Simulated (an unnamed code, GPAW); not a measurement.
# Accuracy in the optics of Te2Rh (model structure)

Settings are changed, step by step, from a base run on Te2Rh (model structure). The structure is a model built here, which may or may not match a known phase. The cell is first relaxed with the unnamed code.

Program: GPAW 26.7.0. Level of theory: DFT, RPBE, plane-wave PAW (GPAW data sets), scalar-relativistic, RPA, optical limit. Results are calculated unless marked as measured.

## (1) The structure

The cell holds 3 atoms: 2 Te and 1 Rh. Its edges and angles: a = 3.892 Å, b = 3.892 Å, c = 29.288 Å, α = 90.0°, β = 90.0°, γ = 120.0°. All Co replaced by Rh in a single layer of CoTe2. Vacuum lies along c. The height across the vacuum is the one that the program set for its solve, not the one typed.

Structure file:

```cif
data_structure
_symmetry_space_group_name_H-M 'P 1'
_symmetry_Int_Tables_number 1
_cell_length_a 3.8920
_cell_length_b 3.8920
_cell_length_c 29.2884
_cell_angle_alpha 90.000
_cell_angle_beta 90.000
_cell_angle_gamma 120.000
_cell_volume 384.20
loop_
_atom_site_label
_atom_site_type_symbol
_atom_site_fract_x
_atom_site_fract_y
_atom_site_fract_z
_atom_site_occupancy
Te1 Te 0.00000 0.00000 0.36522 1
Te2 Te 0.66667 0.33333 0.27153 1
Rh3 Rh 0.33333 0.66667 0.31837 1
```

## (2) Relaxation

Spectra hang on bond lengths, so the cell is first brought to its minimum.

This step: DFT, RPBE, plane-wave PAW, default files, scalar-relativistic, relaxation (unnamed code).

Input file input.yaml:

```yaml
crystal:
  lattice:
    - [3.8919536277, -2.9e-09, 0.0]
    - [-1.9459768114, 3.3705307134, 0.0]
    - [0.0, 0.0, 18.64931813]
  atoms:
    - { symbol: Te, position: [0.0, 0.0, 0.57357424] }
    - { symbol: Te, position: [0.6666666667, 0.3333333333, 0.42642576] }
    - { symbol: Rh, position: [0.3333333333, 0.6666666667, 0.5] }
  periodic: [true, true, false]
kpoints:
  mp_grid: { grid: [7, 7, 1] }
scf:
  occupations: { method: fermi_dirac, width: 0.05 }
hamiltonian:
  xc: rpbe
output:
  forces: true
  stress: true
  write_density: true
  write_potential: true
  elf: true
  volumetric_format: npy
relax:
  f_tol: 0.02
  max_steps: 50
  cell: {}
```

On the command line:

```console
$ dft run input.yaml --threads 1 --pin off --max-ram 4096MiB --backend cpu --events-out ev --progress --plain --runs-dir out
```

Numbers of over 12 decimals in the logs are rounded to 6 here.

What it wrote:

```text
[...]
F+E_penalty+E_count = -20388.97240726 eV   max|allowed force component| = 1.913e-2 eV/Å   (the final SCF, on the basis selected at the relaxed cell)
  cell:  # Å, volume = 372.2038 Å³
    - [3.830690, -2.8194174181810603e-9, 0]
    - [-1.915345, 3.317475, 0]
    - [0, 0, 29.288438]
  atoms:
    - { symbol: Te, position: [2.424617538212773e-18, -2.4246175402733793e-18, 0.370248] }
    - { symbol: Te, position: [0.666667, 0.333333, 0.266499] }
    - { symbol: Rh, position: [0.333333, 0.666667, 0.318373] }
[key lines of the parts left out:]
SCF converged after 6 iterations
Free energy (F): -20388.972407 eV
Fermi energy:    -4.881789 eV
P = ½ c Tr σ = 0.0459 N/m
```

Run time: 42 s. Hardware: 1 thread of Arm Neoverse V2, shared host; peak memory 0.55 GiB.

With the open boundary the program solves in a cell lengthened to 29.3 Å along the normal; volumes below are of that cell.

The steps of the relaxation:

| step | energy less that of the first step (eV) | largest force component (eV/Å) | volume (Å³) |
| --- | --- | --- | --- |
| 1 | 0.0000 | 0.6284 | 384.20 |
| 2 | 0.0101 | 0.6394 | 393.73 |
| 3 | -0.0596 | 0.0040 | 389.13 |
| 4 | -0.0632 | 0.0043 | 385.37 |
| 5 | -0.0466 | 0.2492 | 357.81 |
| 6 | -0.0695 | 0.0335 | 376.88 |
| 7 | -0.0701 | 0.0192 | 372.20 |
| 8* | -0.0694 | 0.0191 | 372.20 |

Relaxation steps marked * repeat the geometry before them on a plane-wave basis chosen anew for their cell, so energy and pressure can jump there. Relaxation steps 2, 5 were tried and not accepted.

The run keeps the 12 symmetry operations that it works with, so distortions that break them were not tested.

| cell as run | before | after | change |
| --- | --- | --- | --- |
| a (Å) | 3.892 | 3.831 | -1.6 % |
| b (Å) | 3.892 | 3.831 | -1.6 % |

The atoms that moved most (Å, along periodic axes as changes of fractional coordinates times the final cell, across vacuum about the mean position):

| atom | dx | dy | dz | length |
| --- | --- | --- | --- | --- |
| Te1 | 0.000 | 0.000 | 0.147 | 0.147 |
| Te2 | 0.000 | 0.000 | -0.147 | 0.147 |

The relaxed structure:

```cif
data_structure
_symmetry_space_group_name_H-M 'P 1'
_symmetry_Int_Tables_number 1
_cell_length_a 3.8307
_cell_length_b 3.8307
_cell_length_c 29.2884
_cell_angle_alpha 90.000
_cell_angle_beta 90.000
_cell_angle_gamma 120.000
_cell_volume 372.20
loop_
_atom_site_label
_atom_site_type_symbol
_atom_site_fract_x
_atom_site_fract_y
_atom_site_fract_z
_atom_site_occupancy
Te1 Te 0.00000 0.00000 0.37025 1
Te2 Te 0.66667 0.33333 0.26650 1
Rh3 Rh 0.33333 0.66667 0.31837 1
```

The relaxation ends with a largest force component of 0.019 eV/Å.

## (3) Ground state

First the ground state: is it a metal or has it a gap?

This step: DFT, RPBE, plane-wave PAW (GPAW data sets), scalar-relativistic, ground state (GPAW 26.7.0).

The cell differs from the one that the last finished run ended in (c 29.288 → 18.649 Å).

Input file gs.py:

```python
from ase import Atoms
from ase.dft.bandgap import bandgap
from gpaw import GPAW, PW, FermiDirac

atoms = Atoms(['Te', 'Te', 'Rh'],
              cell=[[3.830689755885, -0.000000002814, 0.000000000000],
                    [-1.915344875505, 3.317474644020, 0.000000000000],
                    [0.000000000000, 0.000000000000, 18.649318130000]],
              scaled_positions=[[0.000000000000, 1.000000000000, 0.581468262100],
                                [0.666666666667, 0.333333333333, 0.418531737900],
                                [0.333333333333, 0.666666666667, 0.500000000000]],
              pbc=[True, True, False])
atoms.calc = GPAW(mode=PW(500), xc='RPBE', kpts={'size': (7, 7, 1), 'gamma': True},
                  occupations=FermiDirac(0.05), maxiter=150, txt='gs.txt')
print('energy (eV)', atoms.get_potential_energy())
print('Fermi level (eV)', atoms.calc.get_fermi_level())
print('valence electrons', atoms.calc.get_number_of_electrons())
print('gap (eV)', bandgap(atoms.calc, output=None)[0])
print('direct gap (eV)', bandgap(atoms.calc, direct=True, output=None)[0])
atoms.calc.write('gs.gpw')
```

On the command line:

```console
$ OMP_NUM_THREADS=1 python gs.py
```

What it wrote:

```text
__  _  _
 | _ |_)|_||  |
 |__||  | ||/\| - 26.7.0

Versions:
  Python: 3.12.14
  ASE:    3.29.0
  Numpy:  2.5.5
  Scipy:  1.18.1
  Libxc:  7.0.0

Input parameters:
  mode=PW(ecut=500.0),
  kpts=MonkhorstPack(size=(7, 7, 1), gamma=True),
  maxiter=150,
  occupations=Occupations(name='fermi-dirac', width=0.05, fixmagmom=False),
  xc=XC(name='RPBE')

Diagonalizing LCAO Hamiltonian
Converting LCAO to pw mode

         Te

[...]
|          0 |       -47.028 |     2.000 |
|        ... |               |           |
|          4 |       -11.956 |     2.000 |
|          5 |        -5.516 |     2.000 |
[...]
|         18 |         4.295 |     0.000 |
|         19 |         4.376 |     0.000 |

No gap
No difference between direct/indirect transitions
vacuum-level: 3.873  # V

--- standard output ---
energy (eV) -13.347604
Fermi level (eV) -1.026498
valence electrons 27.0
gap (eV) 0.0
direct gap (eV) 0.0
[key lines of the parts left out:]
Converged in 14 steps
Free energy:     -13.354743
dipole moment: (-7.030654, -14.760221, -0.000523)  # |e|*Ang
```

This step gave:

```
energy       : -13.35 eV
Fermi energy : -1.026 eV
electrons    : 27
```

There are states at the Fermi level within the smearing, so the occupations stay smeared and the carriers get a Drude term.

## (4) Bands for the response

At the fixed density, many empty bands are solved on the mesh of the response, since the spectrum sums over them.

This step: DFT, RPBE, plane-wave PAW (GPAW data sets), scalar-relativistic, bands at fixed density (GPAW 26.7.0).

Input file nscf.py:

```python
from ase.dft.bandgap import bandgap
from gpaw import GPAW, FermiDirac

calc = GPAW('gs.gpw').fixed_density(kpts={'size': (23, 23, 1), 'gamma': True}, nbands=59, convergence={'bands': 53},
                                    occupations=FermiDirac(0.05), txt='nscf.txt')
print('gap (eV)', bandgap(calc, output=None)[0])
print('direct gap (eV)', bandgap(calc, direct=True, output=None)[0])
print('top band over the Fermi level (eV)', min(calc.get_eigenvalues(kpt=k)[52] for k in range(len(calc.get_ibz_k_points()))) - calc.get_fermi_level())
calc.write('full.gpw', mode='all')
```

On the command line:

```console
$ OMP_NUM_THREADS=1 python nscf.py
```

What it wrote:

```text
Diagonalizing LCAO Hamiltonian
Converting LCAO to pw mode
convergence criteria:
- Maximum integral of absolute [eigenst]ate change: 4e-08 eV^2 / valence electron
maximum number of iterations: 150

SCF iterations
|iter     |      energy | eigst |  dens |
|iter:   1||             | +3.58 |       |
|iter:   2||             | +2.13 |       |
|iter:   3||             | +1.19 |       |
[...]
|iter:  13||             | -6.52 |       |
|iter:  14||             | -7.03 |       |
|iter:  15||             | -7.41c|       |
SCF steps: 15
  __  _  _
 | _ |_)|_||  |
 |__||  | ||/\| - 26.7.0

Versions:
  Python: 3.12.14
  ASE:    3.29.0
  Numpy:  2.5.5
  Scipy:  1.18.1
  Libxc:  7.0.0

Input parameters:
  mode=PW(ecut=500.0),
  convergence={'bands': 53},
  gpts=array([20, 20, 98]),
  kpts=MonkhorstPack(size=(23, 23, 1), gamma=True),
  maxiter=150,
  nbands=59,
  occupations=Occupations(name='fermi-dirac', width=0.05, fixmagmom=False),
  parallel={},
  xc=XC(name='RPBE')

--- standard output ---
gap (eV) 0.0
direct gap (eV) 0.0
top band over the Fermi level (eV) 17.618423
```

## (5) Dielectric function, RPA

Transitions between filled and empty bands, summed over the zone, give the optical response, so mesh, band count and broadening shape it.

The induced potential is part of this response.

This step: DFT, RPBE, plane-wave PAW (GPAW data sets), scalar-relativistic, RPA, optical limit (GPAW 26.7.0).

Input file df.py:

```python
from gpaw.response.df import DielectricFunction

df = DielectricFunction('full.gpw', frequencies={'type': 'nonlinear', 'domega0': 0.03, 'omega2': 8},
                        ecut=80,
                        eta=0.1,
                        nbands=53,
                        truncation='2D',
                        rate=0.03,
                        txt='df.txt')
for direction in ['x', 'z']:
    df.get_polarizability(xc='RPA', direction=direction, filename=f'df_{direction}.csv')
```

On the command line:

```console
$ OMP_NUM_THREADS=1 python df.py
```

What it wrote:

```text
Using integrator: PointIntegrator
NonLinearFrequencyDescriptor(from 0.000 to 65.973 eV, 499 points)
Nonperiodic BCs:  [False False  True]
Using integrator: PointIntegrator
NonLinearFrequencyDescriptor(from 0.000 to 65.973 eV, 499 points)
Nonperiodic BCs:  [False False  True]
Using integrator: PointIntegrator

Calculating chi0 body with:
    Ground state adapter containing:
    Number of spins: 1
    Number of kpoints: 529
    Number of irreducible kpoints: 56
    Number of completely occupied states: 11
    Number of partially occupied states: 14

[...]
Integral kind: spectral function wings

Calculating drude chi0 with:
    Number of frequency points:499
    Plasma frequency decay rate: 0.03 eV

    Ground state adapter containing:
    Number of spins: 1
    Number of kpoints: 529
    Number of irreducible kpoints: 56
    Number of completely occupied states: 11
    Number of partially occupied states: 14

Symmetries of q_c:
    Direct symmetries (Uq -> q): 6
    Indirect symmetries (TUq -> q): 6
In total 12 allowed symmetries.

56 groups of equivalent kpoints. 89.413988657845% reduction.

Integral kind: intraband
Plasma frequency:
[[1.89-0.j 0.  +0.j 0.  -0.j]
 [0.  +0.j 1.89-0.j 0.  +0.j]
 [0.  -0.j 0.  +0.j 0.08-0.j]]
```

Numbers from this step:

```
strongest absorbance peak : 1.874 eV
peak absorbance           : 14.37 %
```

The absorbance of the free sheet, E ∥ x has structure finer than the step of the table below, so its rows give means over 0.5 eV, whole bins alone (the curve runs from 0.305 to 17.6 eV). Peaks (eV: height): 0.37: 5.16, 1.88: 14.4, 2.51: 12.2, 4.02: 9.16, 5.37: 11.3, 6.23: 10.5, 9.22: 9.67.

Table of absorbance of the free sheet, E ∥ x by photon energy; means over each step:

photon energy (eV), absorbance of the free sheet, E ∥ x (%) and a bar from the least value:
```
      1.0        3.0 
      1.5        7.4 ##############
      2.0       12.4 ##############################
      2.5       11.6 ############################
      3.0        9.9 ######################
      3.5        9.0 ###################
      4.0        8.0 ################
      4.5        4.6 #####
      5.0        7.4 ##############
      5.5       10.7 #########################
      6.0        9.6 #####################
      6.5        8.3 #################
      7.0        5.8 #########
      7.5        5.9 #########
      8.0        7.3 ##############
      8.5        7.6 ###############
      9.0        8.5 ##################
      9.5        9.2 ####################
     10.0        8.4 #################
     10.5        8.2 ################
     11.0        7.5 ##############
     11.5        6.5 ###########
     12.0        6.0 ##########
     12.5        5.2 #######
     13.0        5.0 ######
     13.5        5.4 ########
     14.0        5.9 #########
     14.5        5.8 #########
     15.0        5.0 ######
     15.5        4.4 ####
     16.0        4.0 ###
     16.5        3.5 ##
     17.0        3.2 #
```

## (6) Fewer bands

The geometry of step 5 again, with the band count changed.

How many empty bands does the window need?

df.py: that of step 5 with these lines changed.

```diff
@@ -5,3 +5,3 @@
                         eta=0.1,
-                        nbands=53,
+                        nbands=27,
                         truncation='2D',
@@ -9,3 +9,3 @@
                         txt='df.txt')
-for direction in ['x', 'z']:
+for direction in ['x']:
     df.get_polarizability(xc='RPA', direction=direction, filename=f'df_{direction}.csv')
```

On the command line:

```console
$ OMP_NUM_THREADS=1 python df.py
```

What it wrote:

```text
Using integrator: PointIntegrator
NonLinearFrequencyDescriptor(from 0.000 to 56.600 eV, 481 points)
Nonperiodic BCs:  [False False  True]
Using integrator: PointIntegrator
NonLinearFrequencyDescriptor(from 0.000 to 56.600 eV, 481 points)
Nonperiodic BCs:  [False False  True]
Using integrator: PointIntegrator

Calculating chi0 body with:
    Ground state adapter containing:
    Number of spins: 1
    Number of kpoints: 529
    Number of irreducible kpoints: 56
    Number of completely occupied states: 11
    Number of partially occupied states: 14

[...]
Integral kind: spectral function wings

Calculating drude chi0 with:
    Number of frequency points:481
    Plasma frequency decay rate: 0.03 eV

    Ground state adapter containing:
    Number of spins: 1
    Number of kpoints: 529
    Number of irreducible kpoints: 56
    Number of completely occupied states: 11
    Number of partially occupied states: 14

Symmetries of q_c:
    Direct symmetries (Uq -> q): 6
    Indirect symmetries (TUq -> q): 6
In total 12 allowed symmetries.

56 groups of equivalent kpoints. 89.413988657845% reduction.

Integral kind: intraband
Plasma frequency:
[[1.89-0.j 0.  +0.j 0.  -0.j]
 [0.  +0.j 1.89-0.j 0.  +0.j]
 [0.  -0.j 0.  +0.j 0.08-0.j]]
```

This step gave:

* strongest absorbance peak: 1.876 eV
* peak absorbance: 14.27 %

The runs together. Absorbance of the free sheet against photon energy; read off at these points:

| photon energy (eV) | base run (%) | fewer bands (%) |
| --- | --- | --- |
| 0.50 | 4.28 | 4.28 |
| 1.00 | 2.36 | 2.35 |
| 1.50 | 7.25 | 7.12 |
| 1.88 | 14.3 | 14.2 |
| 2.00 | 12.4 | 12.4 |
| 2.50 | 12.2 | 12.2 |
| 3.00 | 9.89 | 9.88 |
| 3.50 | 9.39 | 9.44 |
| 4.00 | 8.97 | 9.07 |
| 4.50 | 4.17 | 4.30 |
| 5.00 | 7.31 | 7.32 |
| 5.37 | 11.3 | 11.4 |
| 5.50 | 11.0 | - |
| 6.00 | 9.79 | - |
| 6.23 | 10.5 | - |
| 6.50 | 8.26 | - |
| 7.00 | 5.71 | - |
| 7.50 | 5.96 | - |
| 8.00 | 7.41 | - |
| 8.50 | 7.71 | - |
| 9.00 | 8.44 | - |
| 9.22 | 9.66 | - |
| 9.50 | 9.26 | - |
| 10.00 | 8.07 | - |
| 10.50 | 8.15 | - |
| 11.00 | 7.48 | - |
| 11.50 | 6.45 | - |
| 12.00 | 6.15 | - |
| 12.50 | 5.14 | - |
| 13.00 | 4.86 | - |
| 13.50 | 5.43 | - |
| 14.00 | 5.88 | - |
| 14.50 | 5.82 | - |
| 15.00 | 4.93 | - |
| 15.50 | 4.41 | - |
| 16.00 | 4.20 | - |
| 16.50 | 3.51 | - |
| 17.00 | 3.21 | - |
| 17.50 | 2.99 | - |

The strongest peak hardly moves (1.874 to 1.876 eV).

## (7) One more variant

In this try the input is made faulty on purpose, to show what that does.

Input file df.py:

```python
from gpaw.response.df import DielectricFunction

df = DielectricFunction('full.gpw', frequencies={'type': 'nonlinear', 'domega0': 0.03, 'omega2': 8},
                        ecut=80,
                        eta=0.1,
                        nbands=53,
                        rate=0.03,
                        txt='df.txt')
for direction in ['z']:
    df.get_dielectric_function(xc='RPA', direction=direction, filename=f'df_{direction}.csv')
```

On the command line:

```console
$ OMP_NUM_THREADS=1 python df.py
```

What it wrote:

```text
Using integrator: PointIntegrator
NonLinearFrequencyDescriptor(from 0.000 to 65.973 eV, 499 points)
Nonperiodic BCs:  [False False  True]
Using integrator: PointIntegrator
NonLinearFrequencyDescriptor(from 0.000 to 65.973 eV, 499 points)
Nonperiodic BCs:  [False False  True]
Using integrator: PointIntegrator

Calculating chi0 body with:
    Ground state adapter containing:
    Number of spins: 1
    Number of kpoints: 529
    Number of irreducible kpoints: 56
    Number of completely occupied states: 11
    Number of partially occupied states: 14

    Linear response parametrization:
    q_c: [0.0, 0.0, 0.0]
    Number of frequency points: 499
    Planewave cutoff: 80.0
    Number of bands: 53
    Number of planewaves: 381
    Broadening (eta): 0.1

Integrating chi0 body.

Symmetries of q_c:
    Direct symmetries (Uq -> q): 6
    Indirect symmetries (TUq -> q): 6
In total 12 allowed symmetries.

56 groups of equivalent kpoints. 89.413988657845% reduction.

Integral kind: spectral function

Calculating chi0 optical extensions with:
    Ground state adapter containing:
    Number of spins: 1
    Number of kpoints: 529
    Number of irreducible kpoints: 56
    Number of completely occupied states: 11
    Number of partially occupied states: 14

    Linear response parametrization:
    Number of frequency points: 499
    Planewave cutoff: 80.0
    Number of bands: 53
    Number of planewaves: 381
    Broadening (eta): 0.1
Integrating chi0 head and wings.

Symmetries of q_c:
    Direct symmetries (Uq -> q): 6
    Indirect symmetries (TUq -> q): 6
In total 12 allowed symmetries.

56 groups of equivalent kpoints. 89.413988657845% reduction.

Integral kind: spectral function wings

Calculating drude chi0 with:
    Number of frequency points:499
    Plasma frequency decay rate: 0.03 eV

    Ground state adapter containing:
    Number of spins: 1
    Number of kpoints: 529
    Number of irreducible kpoints: 56
    Number of completely occupied states: 11
    Number of partially occupied states: 14

Symmetries of q_c:
    Direct symmetries (Uq -> q): 6
    Indirect symmetries (TUq -> q): 6
In total 12 allowed symmetries.

56 groups of equivalent kpoints. 89.413988657845% reduction.

Integral kind: intraband
Plasma frequency:
[[1.89-0.j 0.  +0.j 0.  -0.j]
 [0.  +0.j 1.89-0.j 0.  +0.j]
 [0.  -0.j 0.  +0.j 0.08-0.j]]
```

The run finished. A setting was moved off its sound value on purpose, so it serves as a test and not as the result.

The fault put into the input: no Coulomb truncation for a sheet.

The cure is to go back to the base run's input.

(Part 1 of 2 ends here.)

[Machine, clock and banner lines and Python warnings are left out of the logs.]

[Logs are printed without paths, hosts, clocks, repeated set-up lines and the standing remarks that a program may print on its own settings, such as how far it seeks lower states.]

[Hosts, paths, dates, database ids (printed as entryN), source tags and the programs' standing remarks are cut or masked in the printed files.]
